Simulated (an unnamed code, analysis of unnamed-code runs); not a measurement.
**Moving an added hole between O sites in Sc2Si2O7 (C2/m)**

Aim: the energy barrier that a trapped hole meets when it moves from one O atom to another one nearby in Sc2Si2O7 (C2/m). The model is a cell of 88 host atoms.

Method: plane-wave PAW DFT, PBEsol+U; relaxation of all atoms of a supercell at fixed charge in a uniform background; PAW set soft_1, in the unnamed code.

### 1. The structure

The cell holds 88 atoms: 16 Sc, 16 Si and 56 O. Its edges and angles: a = 10.680 Å, b = 10.680 Å, c = 9.392 Å, α = 97.6°, β = 97.6°, γ = 105.3°. It derives from Sc2Si2O7 (space group C2/m). Nearest the centre at fractional (0.500, 0.750, 0.500): O27 at 1.28 Å, O84 at 1.28 Å, Sc35 at 1.70 Å, Sc78 at 1.70 Å, O43 at 2.77 Å, O77 at 2.77 Å, Si26 at 2.88 Å, Si80 at 2.88 Å.

Hubbard terms: O p 8.0 eV. They were chosen, not fitted, to curb self-interaction in the shells named, the trial site's among them. The two sites are O84 and O27. The cell's shortest repeat is 9.4 Å.

### 2. The cell without the carrier

The neutral cell is relaxed first, from small random displacements, so that bond lengths and moments with the carrier can be set beside those of a relaxed cell without it.

File neutral.relax/input.yaml:

```yaml
crystal:
  lattice:
    - [6.48005567, -8.49007683, -0.00121046]
    - [6.48005567, 8.49007683, -0.00121046]
    - [-2.05678279, 0.0, 9.16368316]
  atoms:
    - { symbol: Sc, position: [0.154772, 0.345228, 0.0] }
    - { symbol: Sc, position: [0.345228, 0.154772, 0.0] }
    - { symbol: Si, position: [0.113075, 0.113075, 0.203641] }
    - { symbol: Si, position: [0.386925, 0.386925, 0.296359] }
    - { symbol: O, position: [0.46119, 0.302359, 0.394063] }
    - { symbol: O, position: [0.197641, 0.03881, 0.105937] }
    - { symbol: O, position: [0.03881, 0.197641, 0.105937] }
    - { symbol: O, position: [0.302359, 0.46119, 0.394063] }
    - { symbol: O, position: [0.0, 0.0, 0.25] }
    - { symbol: O, position: [0.301532, 0.301532, 0.13928] }
    - { symbol: O, position: [0.198468, 0.198468, 0.36072] }
    - { symbol: Sc, position: [0.154772, 0.345228, 0.5] }
    - { symbol: Sc, position: [0.345228, 0.154772, 0.5] }
    - { symbol: Si, position: [0.113075, 0.113075, 0.703641] }
    - { symbol: Si, position: [0.386925, 0.386925, 0.796359] }
    - { symbol: O, position: [0.46119, 0.302359, 0.894063] }
    - { symbol: O, position: [0.197641, 0.03881, 0.605937] }
    - { symbol: O, position: [0.03881, 0.197641, 0.605937] }
    - { symbol: O, position: [0.302359, 0.46119, 0.894063] }
    - { symbol: O, position: [0.0, 0.0, 0.75] }
    - { symbol: O, position: [0.301532, 0.301532, 0.63928] }
    - { symbol: O, position: [0.198468, 0.198468, 0.86072] }
    - { symbol: Sc, position: [0.154772, 0.845228, 0.0] }
    - { symbol: Sc, position: [0.345228, 0.654772, 0.0] }
    - { symbol: Si, position: [0.113075, 0.613075, 0.203641] }
    - { symbol: Si, position: [0.386925, 0.886925, 0.296359] }
    - { symbol: O, position: [0.46119, 0.802359, 0.394063] }
    - { symbol: O, position: [0.197641, 0.53881, 0.105937] }
    - { symbol: O, position: [0.03881, 0.697641, 0.105937] }
    - { symbol: O, position: [0.302359, 0.96119, 0.394063] }
    - { symbol: O, position: [0.0, 0.5, 0.25] }
    - { symbol: O, position: [0.301532, 0.801532, 0.13928] }
    - { symbol: O, position: [0.198468, 0.698468, 0.36072] }
    - { symbol: Sc, position: [0.154772, 0.845228, 0.5] }
    - { symbol: Sc, position: [0.345228, 0.654772, 0.5] }
    - { symbol: Si, position: [0.113075, 0.613075, 0.703641] }
    - { symbol: Si, position: [0.386925, 0.886925, 0.796359] }
    - { symbol: O, position: [0.46119, 0.802359, 0.894063] }
    - { symbol: O, position: [0.197641, 0.53881, 0.605937] }
    - { symbol: O, position: [0.03881, 0.697641, 0.605937] }
    - { symbol: O, position: [0.302359, 0.96119, 0.894063] }
    - { symbol: O, position: [0.0, 0.5, 0.75] }
    - { symbol: O, position: [0.301532, 0.801532, 0.63928] }
    - { symbol: O, position: [0.198468, 0.698468, 0.86072] }
    - { symbol: Sc, position: [0.654772, 0.345228, 0.0] }
    - { symbol: Sc, position: [0.845228, 0.154772, 0.0] }
    - { symbol: Si, position: [0.613075, 0.113075, 0.203641] }
    - { symbol: Si, position: [0.886925, 0.386925, 0.296359] }
    - { symbol: O, position: [0.96119, 0.302359, 0.394063] }
    - { symbol: O, position: [0.697641, 0.03881, 0.105937] }
    - { symbol: O, position: [0.53881, 0.197641, 0.105937] }
    - { symbol: O, position: [0.802359, 0.46119, 0.394063] }
    - { symbol: O, position: [0.5, 0.0, 0.25] }
    - { symbol: O, position: [0.801532, 0.301532, 0.13928] }
    - { symbol: O, position: [0.698468, 0.198468, 0.36072] }
    - { symbol: Sc, position: [0.654772, 0.345228, 0.5] }
    - { symbol: Sc, position: [0.845228, 0.154772, 0.5] }
    - { symbol: Si, position: [0.613075, 0.113075, 0.703641] }
    - { symbol: Si, position: [0.886925, 0.386925, 0.796359] }
    - { symbol: O, position: [0.96119, 0.302359, 0.894063] }
    - { symbol: O, position: [0.697641, 0.03881, 0.605937] }
    - { symbol: O, position: [0.53881, 0.197641, 0.605937] }
    - { symbol: O, position: [0.802359, 0.46119, 0.894063] }
    - { symbol: O, position: [0.5, 0.0, 0.75] }
    - { symbol: O, position: [0.801532, 0.301532, 0.63928] }
    - { symbol: O, position: [0.698468, 0.198468, 0.86072] }
    - { symbol: Sc, position: [0.654772, 0.845228, 0.0] }
    - { symbol: Sc, position: [0.845228, 0.654772, 0.0] }
    - { symbol: Si, position: [0.613075, 0.613075, 0.203641] }
    - { symbol: Si, position: [0.886925, 0.886925, 0.296359] }
    - { symbol: O, position: [0.96119, 0.802359, 0.394063] }
    - { symbol: O, position: [0.697641, 0.53881, 0.105937] }
    - { symbol: O, position: [0.53881, 0.697641, 0.105937] }
    - { symbol: O, position: [0.802359, 0.96119, 0.394063] }
    - { symbol: O, position: [0.5, 0.5, 0.25] }
    - { symbol: O, position: [0.801532, 0.801532, 0.13928] }
    - { symbol: O, position: [0.698468, 0.698468, 0.36072] }
    - { symbol: Sc, position: [0.654772, 0.845228, 0.5] }
    - { symbol: Sc, position: [0.845228, 0.654772, 0.5] }
    - { symbol: Si, position: [0.613075, 0.613075, 0.703641] }
    - { symbol: Si, position: [0.886925, 0.886925, 0.796359] }
    - { symbol: O, position: [0.96119, 0.802359, 0.894063] }
    - { symbol: O, position: [0.697641, 0.53881, 0.605937] }
    - { symbol: O, position: [0.53881, 0.697641, 0.605937] }
    - { symbol: O, position: [0.802359, 0.96119, 0.894063] }
    - { symbol: O, position: [0.5, 0.5, 0.75] }
    - { symbol: O, position: [0.801532, 0.801532, 0.63928] }
    - { symbol: O, position: [0.698468, 0.698468, 0.86072] }
basis:
  ecutwfc: 420
  xc_grid: 2
hamiltonian:
  xc: pbesol
  hubbard:
    sites: [{ species: O, l: p, u_eff: 8.0 }]
    projectors: ortho-atomic
  pseudopotentials: { kind: paw, paw: { folder: soft_1 }, xc_functional: pbe }
kpoints:
  mp_grid: { grid: [1, 1, 1] }
scf:
  occupations: { method: fermi_dirac, width: 0.01 }
  max_iter: 120
  lower_state_search: "off"
output:
  forces: true
relax:
  f_tol: 0.02
  max_steps: 70
  random_displacement: { amplitude: 0.04, seed: 6538 }
checkpoint:
  write: "../neutral.relax.run"
  compress: false
  write_wavefunctions: true
  write_every: 100000
```

Run with:

```
$ dft run input.yaml --threads 8 --pin off --max-ram 17899MiB --backend cpu --events-out ev --progress --plain --runs-dir out
```

Numbers of over 12 decimals in the logs are rounded to 6 here.

Log:

```text
[... repeated set-up lines and file paths are left out, and long positions are rounded to six places ...]
Engine: dft, aarch64-unknown-linux-gnu
Pseudopotentials: kind: paw
Pseudopotential: Sc, paw, valence charge 11, recommended cutoff 420 eV (normal), soft_1/Sc.paw
Pseudopotential: Si, paw, valence charge 4, recommended cutoff 420 eV (normal), soft_1/Si.paw
Pseudopotential: O, paw, valence charge 6, recommended cutoff 420 eV (normal), soft_1/O.paw
Functional definition: PBEsol
  exchange = pbesol_x
  correlation = pbesol_c
Crystal: 88 atoms, lattice volume = 1008.259 Å³
Basis set: ecut = 420 eV, 19729 PW (Γ), exchange–correlation on 144×144×128 points (8 copies of the dense FFT grid, shifted against one another)
Bands: 376, of which v1, the nominal top of the filled ones, is band 288 counted from 1 (287 counted from 0)
Symmetry: 1 space group operations
k-points: 1
Non-local potential: Sc, projectors of the file, l = 0: 3, l = 1: 2, l = 2: 3, l = 3: 1
Non-local potential: Si, projectors of the file, l = 0: 2, l = 1: 2, l = 2: 1
Non-local potential: O, projectors of the file, l = 0: 2, l = 1: 2, l = 2: 1
PAW form: soft (Blöchl's): semilocal exchange-correlation on the pseudo side does not see the compensation charge
PAW frozen core: Sc, regenerated for the run's functional, and the local potential with it (the file was generated under x = pbe(κ = 0.804, μ = 0.219515), c = pbe(β = 0.066725))
PAW frozen core: Si, regenerated for the run's functional, and the local potential with it (the file was generated under x = pbe(κ = 0.804, μ = 0.219515), c = pbe(β = 0.066725))
[...]
atom  35  Sc    -0.00130912    -0.00057786    -0.00092248
  [... 7 atoms left out ...]
  atom  43  O      0.00121131    -0.00034612     0.00037599
  [... 33 atoms left out ...]
  atom  77  O     -0.00021060    -0.00040228    -0.00095583
  atom  78  Sc     0.00049996    -0.00071647     0.00151340
  [... 1 atom left out ...]
  atom  80  Si    -0.00081485     0.00079220     0.00053379
  [... 3 atoms left out ...]
  atom  84  O      0.00046407    -0.00074136     0.00102970
  [... 2 atoms left out ...]
  atom  87  O     -0.00128505     0.00037214    -0.00099817
  [... 1 atom left out ...]
  max |Σ_I F_I| component: 7.05e-5 eV/Å
--- Band table (eV) ---
  k-point 0: bands = ["-42.3946", "-42.3923", "-42.3920", "-42.3920", [... 368 left out ...] "14.5908", "14.5909", "14.6703", "14.8088"]
Occupation matrices written to <dir>
--- Relaxed structure (5 steps of the walk, 5 accepted, 0 SCFs on fresh bases) ---
  F+E_penalty+E_count = -75116.22101341 eV   max|allowed force component| = 3.799e-3 eV/Å
  atoms:
    - { symbol: Sc, position: [0.155049, 0.344756, 0.000119] }
    - { symbol: Sc, position: [0.344999, 0.154871, 0.000188] }
    [... 23 atoms left out ...]
    - { symbol: Si, position: [0.387990, 0.887839, 0.295850] }
    - { symbol: O, position: [0.460228, 0.804902, 0.393268] }
    [... 5 atoms left out ...]
    - { symbol: O, position: [0.196211, 0.695993, 0.358596] }
    [... 1 atom left out ...]
    - { symbol: Sc, position: [0.344974, 0.654874, 0.500164] }
    [... 7 atoms left out ...]
    - { symbol: O, position: [0.303812, 0.803649, 0.641692] }
    [... 33 atoms left out ...]
    - { symbol: O, position: [0.696152, 0.695980, 0.358595] }
    - { symbol: Sc, position: [0.655044, 0.844783, 0.500130] }
    [... 1 atom left out ...]
    - { symbol: Si, position: [0.611996, 0.611779, 0.704402] }
    [... 3 atoms left out ...]
    - { symbol: O, position: [0.539802, 0.694765, 0.607005] }
    [... 2 atoms left out ...]
    - { symbol: O, position: [0.803863, 0.803659, 0.641674] }
    [... 1 atom left out ...]
[key lines of the parts left out:]
SCF converged after 6 iterations
Free energy (F): -75116.221013 eV
Fermi energy:    6.660961 eV
```

Wall time 32 s (8 threads of Arm Neoverse V2, shared host); peak memory 1.5 GiB; 3.8 min of CPU time.

The largest displacement from an ideal site is 0.035 Å.

(Part 1 of 3 ends here.)

[Logs are printed without paths, hosts, clocks, repeated set-up lines and the standing remarks that a program may print on its own settings, such as how far it seeks lower states.]

[Hosts, paths, dates, database ids (printed as entryN), source tags and the programs' standing remarks are cut or masked in the printed files.]
